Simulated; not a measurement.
## V_O in SiO2 (P3_121), charge −1

One charge state (−1) of a vacancy in SiO2 (P3_121), run in a cell of 72 host atoms with 1 O taken out.

Method: plane-wave PAW DFT, r2SCAN; relaxation and single points of a defect supercell at fixed charge in a uniform background.

### Step 1. Starting point

The cell holds 71 atoms: 24 Si and 47 O. Its edges and angles: a = 9.842 Å, b = 9.842 Å, c = 10.833 Å, α = 90.0°, β = 90.0°, γ = 120.0°. It derives from SiO2 (space group P3_121). Nearest the centre at fractional (0.293, 0.428, 0.559): Si10 at 1.61 Å, Si29 at 1.62 Å, O15 at 2.62 Å, O33 at 2.62 Å, O9 at 2.62 Å, O34 at 2.64 Å, O4 at 2.65 Å, O14 at 2.65 Å. The cell carries charge −1.

Screening for the image-charge correction: ε∞ = (2.49, 2.49, 2.52), ε0 = (4.64, 4.64, 4.86), computed on the host (DFPT, PBEsol, on the r2SCAN cell), and a cell off the functional's own equilibrium shifts the ionic part.

The cell's shortest repeat is 9.8 Å.

Spin is on, and the cell's moment is fixed at 1 μB.

### Step 2. Geometry, r2SCAN

Each atom starts 0.05 Å or so off its site in a random direction. Forces are taken at one point at (¼, ¼, ¼). The cell holds 1 electron more than the neutral one, with a uniform background that keeps it neutral on the whole. The electron count is odd, so at least one spin is unpaired; this run locks the moment at 1 μB.

Contents of qm1_M1.relax/input.yaml:

```yaml
crystal:
  lattice:
    - [9.84220413, 0.0, 0.0]
    - [-4.92110207, 8.52359881, 0.0]
    - [0.0, 0.0, 10.83306953]
  atoms:
    - { symbol: Si, position: [0.26551436, 0.26551436, 0.0] }
    - { symbol: Si, position: [0.0, 0.23448564, 0.33333333] }
    - { symbol: Si, position: [0.23448564, 0.0, 0.16666667] }
    - { symbol: O, position: [0.13451903, 0.2066065, 0.39229212] }
    - { symbol: O, position: [0.2933935, 0.42791253, 0.05895878] }
    - { symbol: O, position: [0.07208747, 0.36548097, 0.22562545] }
    - { symbol: O, position: [0.2066065, 0.13451903, 0.10770788] }
    - { symbol: O, position: [0.36548097, 0.07208747, 0.27437455] }
    - { symbol: O, position: [0.42791253, 0.2933935, 0.44104122] }
    - { symbol: Si, position: [0.26551436, 0.26551436, 0.5] }
    - { symbol: Si, position: [0.0, 0.23448564, 0.83333333] }
    - { symbol: Si, position: [0.23448564, 0.0, 0.66666667] }
    - { symbol: O, position: [0.13451903, 0.2066065, 0.89229212] }
    - { symbol: O, position: [0.07208747, 0.36548097, 0.72562545] }
    - { symbol: O, position: [0.2066065, 0.13451903, 0.60770788] }
    - { symbol: O, position: [0.36548097, 0.07208747, 0.77437455] }
    - { symbol: O, position: [0.42791253, 0.2933935, 0.94104122] }
    - { symbol: Si, position: [0.26551436, 0.76551436, 0.0] }
    - { symbol: Si, position: [0.0, 0.73448564, 0.33333333] }
    - { symbol: Si, position: [0.23448564, 0.5, 0.16666667] }
    - { symbol: O, position: [0.13451903, 0.7066065, 0.39229212] }
    - { symbol: O, position: [0.2933935, 0.92791253, 0.05895878] }
    - { symbol: O, position: [0.07208747, 0.86548097, 0.22562545] }
    - { symbol: O, position: [0.2066065, 0.63451903, 0.10770788] }
    - { symbol: O, position: [0.36548097, 0.57208747, 0.27437455] }
    - { symbol: O, position: [0.42791253, 0.7933935, 0.44104122] }
    - { symbol: Si, position: [0.26551436, 0.76551436, 0.5] }
    - { symbol: Si, position: [0.0, 0.73448564, 0.83333333] }
    - { symbol: Si, position: [0.23448564, 0.5, 0.66666667] }
    - { symbol: O, position: [0.13451903, 0.7066065, 0.89229212] }
    - { symbol: O, position: [0.2933935, 0.92791253, 0.55895878] }
    - { symbol: O, position: [0.07208747, 0.86548097, 0.72562545] }
    - { symbol: O, position: [0.2066065, 0.63451903, 0.60770788] }
    - { symbol: O, position: [0.36548097, 0.57208747, 0.77437455] }
    - { symbol: O, position: [0.42791253, 0.7933935, 0.94104122] }
    - { symbol: Si, position: [0.76551436, 0.26551436, 0.0] }
    - { symbol: Si, position: [0.5, 0.23448564, 0.33333333] }
    - { symbol: Si, position: [0.73448564, 0.0, 0.16666667] }
    - { symbol: O, position: [0.63451903, 0.2066065, 0.39229212] }
    - { symbol: O, position: [0.7933935, 0.42791253, 0.05895878] }
    - { symbol: O, position: [0.57208747, 0.36548097, 0.22562545] }
    - { symbol: O, position: [0.7066065, 0.13451903, 0.10770788] }
    - { symbol: O, position: [0.86548097, 0.07208747, 0.27437455] }
    - { symbol: O, position: [0.92791253, 0.2933935, 0.44104122] }
    - { symbol: Si, position: [0.76551436, 0.26551436, 0.5] }
    - { symbol: Si, position: [0.5, 0.23448564, 0.83333333] }
    - { symbol: Si, position: [0.73448564, 0.0, 0.66666667] }
    - { symbol: O, position: [0.63451903, 0.2066065, 0.89229212] }
    - { symbol: O, position: [0.7933935, 0.42791253, 0.55895878] }
    - { symbol: O, position: [0.57208747, 0.36548097, 0.72562545] }
    - { symbol: O, position: [0.7066065, 0.13451903, 0.60770788] }
    - { symbol: O, position: [0.86548097, 0.07208747, 0.77437455] }
    - { symbol: O, position: [0.92791253, 0.2933935, 0.94104122] }
    - { symbol: Si, position: [0.76551436, 0.76551436, 0.0] }
    - { symbol: Si, position: [0.5, 0.73448564, 0.33333333] }
    - { symbol: Si, position: [0.73448564, 0.5, 0.16666667] }
    - { symbol: O, position: [0.63451903, 0.7066065, 0.39229212] }
    - { symbol: O, position: [0.7933935, 0.92791253, 0.05895878] }
    - { symbol: O, position: [0.57208747, 0.86548097, 0.22562545] }
    - { symbol: O, position: [0.7066065, 0.63451903, 0.10770788] }
    - { symbol: O, position: [0.86548097, 0.57208747, 0.27437455] }
    - { symbol: O, position: [0.92791253, 0.7933935, 0.44104122] }
    - { symbol: Si, position: [0.76551436, 0.76551436, 0.5] }
    - { symbol: Si, position: [0.5, 0.73448564, 0.83333333] }
    - { symbol: Si, position: [0.73448564, 0.5, 0.66666667] }
    - { symbol: O, position: [0.63451903, 0.7066065, 0.89229212] }
    - { symbol: O, position: [0.7933935, 0.92791253, 0.55895878] }
    - { symbol: O, position: [0.57208747, 0.86548097, 0.72562545] }
    - { symbol: O, position: [0.7066065, 0.63451903, 0.60770788] }
    - { symbol: O, position: [0.86548097, 0.57208747, 0.77437455] }
    - { symbol: O, position: [0.92791253, 0.7933935, 0.94104122] }
  host:
    repeats: [2, 2, 2]
    atoms:
      - { symbol: Si, position: [0.53102872, 0.53102872, 0.0] }
      - { symbol: Si, position: [0.0, 0.46897128, 0.66666667] }
      # ... 7 more atoms of the perfect host
total_charge: -1
basis:
  ecutwfc: 500
  xc_grid: 2
hamiltonian:
  xc: r2scan
  pseudopotentials: { kind: paw, paw: { folder: soft_1 } }
kpoints:
  mp_grid: { grid: [1, 1, 1], shift: [0.25, 0.25, 0.25] }
magnetization:
  spin_polarized: true
  initial_magnetization: 1
  spin_locking: { lock_magnetization: hard }
scf:
  occupations: { method: fixed }
  max_iter: 80
output:
  forces: true
  charged_corrections:
    epsilon: [2.49, 2.49, 2.52]
    static_epsilon: [4.64, 4.64, 4.86]
    defect_position: [0.293394, 0.427913, 0.558959]
relax:
  f_tol: 0.02
  max_steps: 80
  random_displacement: { amplitude: 0.05, seed: 6546 }
checkpoint:
  write: "../qm1_M1.relax.run"
  compress: false
  write_wavefunctions: true
  write_every: 100000
```

Command:

```
> dft run input.yaml --threads 8 --pin off --max-ram 22609MiB --backend cpu --events-out ev --progress --plain --runs-dir out
```

Numbers of over 12 decimals in the logs are rounded to 6 here.

Log:

```text
[... repeated set-up lines and file paths are left out, and long positions are rounded to six places ...]
Warning: This run holds its total moment fixed (magnetization.spin_locking.lock_magnetization: hard) and mixes its density by anderson or broyden (scf.mixing.algorithm, typed or taken by auto). [...]
Engine: dft, aarch64-unknown-linux-gnu
Pseudopotentials: kind: paw
Pseudopotential: Si, paw, valence charge 4, recommended cutoff 500 eV (meta_gga), soft_1/Si.paw
Pseudopotential: O, paw, valence charge 6, recommended cutoff 500 eV (meta_gga), soft_1/O.paw
Functional definition: r2SCAN
  parameter k0 = 0.174
  parameter k1 = 0.065
  parameter a1 = 4.9479
  exchange = r2scan_x(k0 = k0, k1 = k1, a1 = a1)
  correlation = r2scan_c
Crystal: 71 atoms, lattice volume = 908.797 Å³
Basis set: ecut = 500 eV, 23025 PW (Γ), exchange–correlation on 144×144×160 points (8 copies of the dense FFT grid, shifted against one another)
Bands: 261, of which v1, the nominal top of the filled ones, is band 190 counted from 1 (189 counted from 0)
Symmetry: 1 space group operations
k-points: 1
Non-local potential: Si, projectors of the file, l = 0: 2, l = 1: 2, l = 2: 1
Non-local potential: O, projectors of the file, l = 0: 2, l = 1: 2, l = 2: 1
PAW form: soft (Blöchl's): semilocal exchange-correlation on the pseudo side does not see the compensation charge
PAW frozen core: Si, regenerated for the run's functional (the file was generated under x = pbe(κ = 0.804, μ = 0.219515), c = pbe(β = 0.066725))
PAW frozen core: O, regenerated for the run's functional (the file was generated under x = pbe(κ = 0.804, μ = 0.219515), c = pbe(β = 0.066725))
PAW one-centre angular grid: Si, 302 points (default); XC on 160 Gauss nodes
PAW one-centre angular grid: O, 302 points (default); XC on 160 Gauss nodes
Initial density: superposition of atomic densities (chi_scale 0.1, normalization cell, long waves kept (reshape's long-wave potential 0.19 eV rms))
Starting moments: Σ|m| = 1 μB on 71 of 71 sites
Initial wavefunctions: pseudopotential atomic-orbital guess
Functional: x = r2scan, c = r2scan; τ floored in thin density (d = 2e-4 eV/Å³)
SCF iter   1: F=—  HF=-42164.076445 eV  |F-HF|=—  |Δ(HF+E_count)|=         —  Δρ=6.26e-2 (↑6.19e-2 ↓6.26e-2)  dr2=1.30e2  dr2_τ=3.91e0  dr2_m=1.17e-1  M=1.000 μB ∫|m|=1.030 μB  β_m=1.20  ethr=3.10e-3  ⟨swp⟩=5.0  Hψ=1716  notcnv=0  defer=136
preconditioner: auto → Resta (q_TF=auto, 2.358 Å⁻¹)  ε∞=2.9  [insulator: Δε(μ)=1.365 eV  Ē_g=15.097 eV  n_scr=212 (ndim 8)  ℏωp=20.8 eV  f_vac=0.004  ε∞_Penn≈2.9]
spin=Collinear: Resta preconditioning applied to the charge; magnetization (m = ρ↑ − ρ↓) channel mixes plain (no charge-response kernel on spin).
SCF iter   2: F=—  HF=-42140.400849 eV  |F-HF|=—  |Δ(HF+E_count)|=    2.37e1  Δρ=3.13e-2 (↑3.13e-2 ↓3.12e-2)  dr2=3.48e1  dr2_τ=3.84e-1  dr2_m=3.26e-3  M=1.000 μB ∫|m|=1.127 μB  β_m=1.20  ethr=3.10e-3  ⟨swp⟩=3.0  Hψ=933  notcnv=0  defer=138  κ⁻¹=1.0e0(r=1)
SCF iter   3: F=—  HF=-42137.961878 eV  |F-HF|=—  |Δ(HF+E_count)|=    2.44e0  Δρ=1.60e-2 (↑1.59e-2 ↓1.60e-2)  dr2=5.13e0  dr2_τ=8.32e-2  dr2_m=1.76e-3  M=1.000 μB ∫|m|=1.149 μB  β_m=1.20  ethr=3.10e-3  ⟨swp⟩=3.0  Hψ=847  notcnv=0  defer=136  κ⁻¹=5.3e-2(r=2)
SCF iter   4: F=—  HF=-42138.508049 eV  |F-HF|=—  |Δ(HF+E_count)|=   5.46e-1  Δρ=9.65e-3 (↑9.63e-3 ↓9.65e-3)  dr2=1.53e0  dr2_τ=3.41e-2  dr2_m=1.46e-3  M=1.000 μB ∫|m|=1.124 μB  β_m=1.20  ethr=1.35e-3  ⟨swp⟩=3.0  Hψ=474  notcnv=0  defer=138  κ⁻¹=8.9e-3(r=3)
SCF iter   5: F=—  HF=-42138.786724 eV  |F-HF|=—  |Δ(HF+E_count)|=   2.79e-1  Δρ=1.90e-3 (↑1.90e-3 ↓1.41e-3)  dr2=1.80e-1  dr2_τ=1.08e-3  dr2_m=2.05e-3  M=1.000 μB ∫|m|=1.101 μB  β_m=1.20  ethr=4.03e-4  ⟨swp⟩=4.0  Hψ=809  notcnv=0  defer=139  κ⁻¹=3.2e-4(r=4)
SCF iter   6: F=—  HF=-42138.782779 eV  |F-HF|=—  |Δ(HF+E_count)|=   3.94e-3  Δρ=1.65e-3 (↑1.65e-3 ↓1.36e-3)  dr2=1.41e-1  dr2_τ=9.03e-4  dr2_m=8.76e-4  M=1.000 μB ∫|m|=1.097 μB  β_m=1.20  ethr=4.76e-5  ⟨swp⟩=1.5  Hψ=464  notcnv=0  defer=139  κ⁻¹=3.0e-5(r=5)
SCF iter   7: F=—  HF=-42138.793500 eV  |F-HF|=—  |Δ(HF+E_count)|=   1.07e-2  Δρ=6.19e-4 (↑6.03e-4 ↓6.19e-4)  dr2=1.10e-2  dr2_τ=2.24e-4  dr2_m=4.03e-4  M=1.000 μB ∫|m|=1.091 μB  β_m=1.20  ethr=3.71e-5  ⟨swp⟩=4.0  Hψ=607  notcnv=0  defer=139  κ⁻¹=2.9e-6(r=6)
SCF iter   8: F=—  HF=-42138.798012 eV  |F-HF|=—  |Δ(HF+E_count)|=   4.51e-3  Δρ=5.28e-4 (↑5.28e-4 ↓3.25e-4)  dr2=1.07e-2  dr2_τ=8.53e-5  dr2_m=3.57e-4  M=1.000 μB ∫|m|=1.096 μB  β_m=1.20  ethr=2.90e-6  ⟨swp⟩=2.0  Hψ=827  notcnv=0  defer=139  κ⁻¹=2.8e-6(r=7)
SCF iter   9: F=—  HF=-42138.798458 eV  |F-HF|=—  |Δ(HF+E_count)|=   4.46e-4  Δρ=1.94e-4 (↑1.94e-4 ↓1.55e-4)  dr2=1.93e-3  dr2_τ=1.60e-5  dr2_m=2.94e-5  M=1.000 μB ∫|m|=1.099 μB  β_m=1.20  ethr=2.83e-6  ⟨swp⟩=3.5  Hψ=595  notcnv=0  defer=139  κ⁻¹=1.9e-6(r=8)
SCF iter  10: F=—  HF=-42138.799443 eV  |F-HF|=—  |Δ(HF+E_count)|=   9.85e-4  Δρ=7.34e-5 (↑7.34e-5 ↓7.00e-5)  dr2=1.68e-4  dr2_τ=2.27e-6  dr2_m=2.66e-6  M=1.000 μB ∫|m|=1.098 μB  β_m=1.20  ethr=5.09e-7  ⟨swp⟩=2.5  Hψ=561  notcnv=0  defer=139  κ⁻¹=3.1e-6(r=8)
[...]
relax step  14: F+E_penalty+E_count = -42142.44396211 eV  Δ(F+E_penalty+E_count) = -1.661e-3 eV  max|allowed force component| = 2.127e-2 eV/Å  Δτ_max = 0.0106 Å  (9 SCF iters, accepted)
[...]
relax step  15: F+E_penalty+E_count = -42142.44419530 eV  Δ(F+E_penalty+E_count) = -2.332e-4 eV  max|allowed force component| = 1.885e-2 eV/Å  Δτ_max = 0.0069 Å  (9 SCF iters, accepted)
NSCF: frozen V_eff on 1 k-points
the band table was solved once a step of the walk had ended and its energy, with any forces and stress, was formed, with the checks that follow a solve (2872 applications of the Hamiltonian). They found nothing against the state; [...]
iter 1 solved again at ethr=3.57e-12 eV; its pass at ethr=3.10e-3 eV (dr2=1.35e-8 eV) is discarded
SCF iter   1: F=—  HF=-42142.444195 eV  |F-HF|=—  |Δ(HF+E_count)|=         —  Δρ=7.32e-7 (↑7.32e-7 ↓7.06e-7)  dr2=1.35e-8  dr2_τ=2.34e-10  dr2_m=5.86e-11  M=1.000 μB ∫|m|=1.125 μB  β_m=1.20  ethr=3.57e-12  ⟨swp⟩=2.0  Hψ=1835  notcnv=0
SCF iter   2: F=-42142.444195 eV  HF=-42142.444195 eV  |F-HF|=7.21e-9  |Δ(HF+E_count)|=   5.12e-9  Δρ=5.38e-7 (↑5.38e-7 ↓5.33e-7)  dr2=8.65e-9  dr2_τ=1.24e-10  dr2_m=3.56e-12  M=1.000 μB ∫|m|=1.125 μB  ethr=3.57e-12  ⟨swp⟩=3.0  Hψ=829  notcnv=0
SCF 16 converged in 2 iterations: F = -42142.444195 eV  dr2 = 8.65e-9
NSCF: frozen V_eff on 1 k-points
the band table was solved once a step of the walk had ended and its energy, with any forces and stress, was formed, with the checks that follow a solve (1841 applications of the Hamiltonian). They found nothing against the state; [...]
SCF converged after 2 iterations
Stability not checked: this state was not tested for a lower state beside it, because the mixer in use, unlike msr1, does not test its closes by its own steps (another_mixer; see scf.mixing.algorithm and scf.lower_state_search)
Magnetization: 1.0000 μB (190.0000 up, 189.0000 down)
Absolute magnetization: 1.1292 μB (∫|ρ↑−ρ↓|, with the PAW one-centre terms)
Spin contamination: 0.0100 ħ² per cell (⟨S²⟩ above its minimum at these occupations)
Per-site moments (μB) at R_I (Å): [(2.1369726304202275e-5, 0.663169), (-0.000405328, 0.660233), (3.527227217679122e-5, 0.663542), [... 68 left out ...]
Free energy (F): -42142.444195 eV
Harris-Foulkes:  -42142.444195 eV  (|F-HF|=7.21e-9)
Internal energy: -42142.444195 eV  (E = F + TS)
E sigma→0 (E₀):  -42142.444195 eV
Fermi energy:    7.334707 (↑ 7.334707, ↓ 3.332802) eV
--- Per-component energies (eV) ---
  E_band       = -1917.569068
  E_kinetic    = 9235.831724
  E_local      = -23287.939770  (includes V_loc(G=0)·N_el)
  E_nonlocal   = 2941.781225
  E_hartree    = 8582.253668
  E_xc         = -4657.316516
  E_vxc        = -6129.943807  (∫ρ·V_xc dr)
  E_paw        = -20238.994347  (= ΣΔE_a)
  E_vpaw       = -2224.504752  (= ΣTr[D̂ρ^β])
  E_aug_tail   = 0.013254  (compensation charges beyond the density's cutoff)
  E_vtau       = 382.685942  (kinetic-family band-sum trace: ∫τ·v_τ [+ j·A + Jᵃ·Aᵃ] dr)
  E_ewald      = -14714.737806
  E_core_change = -3.335627  (= ΣΔE_core)
  E_smearing   = -0.000000  (= −TS)
  E_closure    = -0.000000  (closes the sum)
  E_deformation_potential = -11.741811  (in the stress; not in F)
  Σ components = -42142.444195   (vs F -42142.444195, Δ=0.00e0)
--- Forces (eV/Å), atoms counted from 1 ---
  atom   1  Si     0.00035956     0.00109914     0.00052212
  atom   2  Si     0.00356977    -0.00057303     0.00323138
  [... 1 atom left out ...]
  atom   4  O      0.00306370    -0.00409367    -0.00533430
  [... 4 atoms left out ...]
  atom   9  O     -0.01408942     0.00457322     0.01462861
  atom  10  Si    -0.01706014     0.00113104     0.00517973
  [... 3 atoms left out ...]
  atom  14  O      0.00703289     0.00782065    -0.01884025
  atom  15  O     -0.00293307     0.00173348     0.00010826
  [... 9 atoms left out ...]
  atom  25  O     -0.00166842     0.00051142     0.00023765
  atom  26  O      0.00108646     0.00064119     0.00052651
  [... 2 atoms left out ...]
  atom  29  Si     0.00210308    -0.00088404     0.00973702
  [... 3 atoms left out ...]
  atom  33  O      0.00862372    -0.00622216    -0.00002322
  atom  34  O      0.00647363     0.01219101     0.00469973
  [... 37 atoms left out ...]
  max |Σ_I F_I| component: 7.58e-4 eV/Å
--- Charged-cell corrections in eV (Makov–Payne, q = -1.000 e, ε = [4.640, 4.640, 4.860]) ---
  F (periodic)     = -42142.444195  (uncorrected; the corrections below are reported, never added to it)
  E_corr1          = +0.447975  (monopole, q²α_M/2ε̄L, of the cell on which ε is isotropic)
  F Makov-Payne    = -42141.996221  (F + E_corr1; no measured alignment; for a localised charge, not one spread in a band: unchecked)
  no potential alignment in this run, which stands beside a crystal: run the host's input off dft write-host-input, and read the two finished runs by dft place-levels (neither reads a slab, a wire or a sheet, whose cell leaves a vacuum)
--- Band table (eV) ---
  k-point 0 ↑: bands = ["-18.3427", "-18.1841", "-18.1650", "-18.1269", [... 253 left out ...] "14.7548", "14.7796", "14.8895", "14.9448"]
  k-point 0 ↓: bands = ["-18.3413", "-18.1830", "-18.1637", "-18.1252", [... 253 left out ...] "14.8049", "14.8109", "14.9111", "14.9809"]
--- Relaxed structure (15 steps of the walk, 12 accepted, 0 SCFs on fresh bases) ---
  F+E_penalty+E_count = -42142.44419530 eV   max|allowed force component| = 1.885e-2 eV/Å
  atoms:
    - { symbol: Si, position: [0.261897, 0.262854, 0.000650] }
    - { symbol: Si, position: [-0.004681, 0.229033, 0.330426] }
    [... 1 atom left out ...]
    - { symbol: O, position: [0.123840, 0.190977, 0.384855] }
    [... 4 atoms left out ...]
    - { symbol: O, position: [0.418949, 0.317956, 0.440351] }
    - { symbol: Si, position: [0.247860, 0.277316, 0.504884] }
    [... 3 atoms left out ...]
    - { symbol: O, position: [0.081772, 0.353582, 0.716501] }
    - { symbol: O, position: [0.207678, 0.123898, 0.594023] }
    [... 9 atoms left out ...]
    - { symbol: O, position: [0.363933, 0.572543, 0.275635] }
    - { symbol: O, position: [0.433090, 0.809268, 0.428086] }
    [... 2 atoms left out ...]
    - { symbol: Si, position: [0.261072, 0.470335, 0.655722] }
    [... 3 atoms left out ...]
    - { symbol: O, position: [0.229600, 0.601390, 0.581758] }
    - { symbol: O, position: [0.348075, 0.573236, 0.787718] }
    [... 37 atoms left out ...]
```

Run time: 6 min. Hardware: 8 threads of Arm Neoverse V2, shared host; peak memory 3.6 GiB; 46 min of CPU time.

The steps of the relaxation:

```csv
step,energy less that of the first step (eV),largest force component (eV/Å)
1,0.0000,3.2490
2,-1.9351,2.2146
3,-3.2021,0.9583
4,-3.4144,0.7178
5,-3.4996,0.2789
6,-3.5668,0.2022
7,-3.5998,0.1895
8,-3.6155,0.1122
9,-3.6017,0.1553
10,-3.5844,0.6813
11,-3.6343,0.0547
12,-3.6427,0.0722
13,-3.6422,0.0764
14,-3.6444,0.0213
15,-3.6446,0.0189
```

Relaxation steps 9, 10, 13 were tried and not accepted.

The atoms that moved most (Å, from the sites as typed, ahead of the random displacement, the mean shift of all atoms taken out):

```csv
atom,dx,dy,dz,length
O33,0.397,-0.278,-0.276,0.557
Si29,0.415,-0.248,-0.113,0.497
O31,0.059,-0.244,0.160,0.298
O9,-0.201,0.214,-0.002,0.294
Si10,-0.224,0.105,0.059,0.255
O39,-0.176,0.086,0.136,0.239
O34,-0.169,0.015,0.150,0.227
Si37,-0.159,0.116,0.099,0.221
```

The largest force component ends at 0.0189 eV/Å, within the tolerance of 0.02 eV/Å. The energy fell by 3.64 eV, counted from the randomly displaced start.

Neighbours of the ideal centre at the end:

```csv
atom,distance (Å)
Si29,1.228
Si10,1.441
O33,2.108
O9,2.385
O14,2.502
O15,2.699
O34,2.776
O4,2.809
```

Among the atoms that came to bonding distance: Si10–Si29 2.46 Å (from 3.06).

(Continued in part 2 of 2.)

[Logs are printed without paths, hosts, clocks, repeated set-up lines and the standing remarks that a program may print on its own settings, such as how far it seeks lower states.]

[Hosts, paths, dates, database ids (printed as entryN), source tags and the programs' standing remarks are cut or masked in the printed files.]

[A defect's name tells the site on which it was built; relaxed atoms can leave that site.]

[For some hosts the program warned that the k-mesh of the response run may be too coarse for force constants and the static dielectric constant; such warnings are not shown here.]
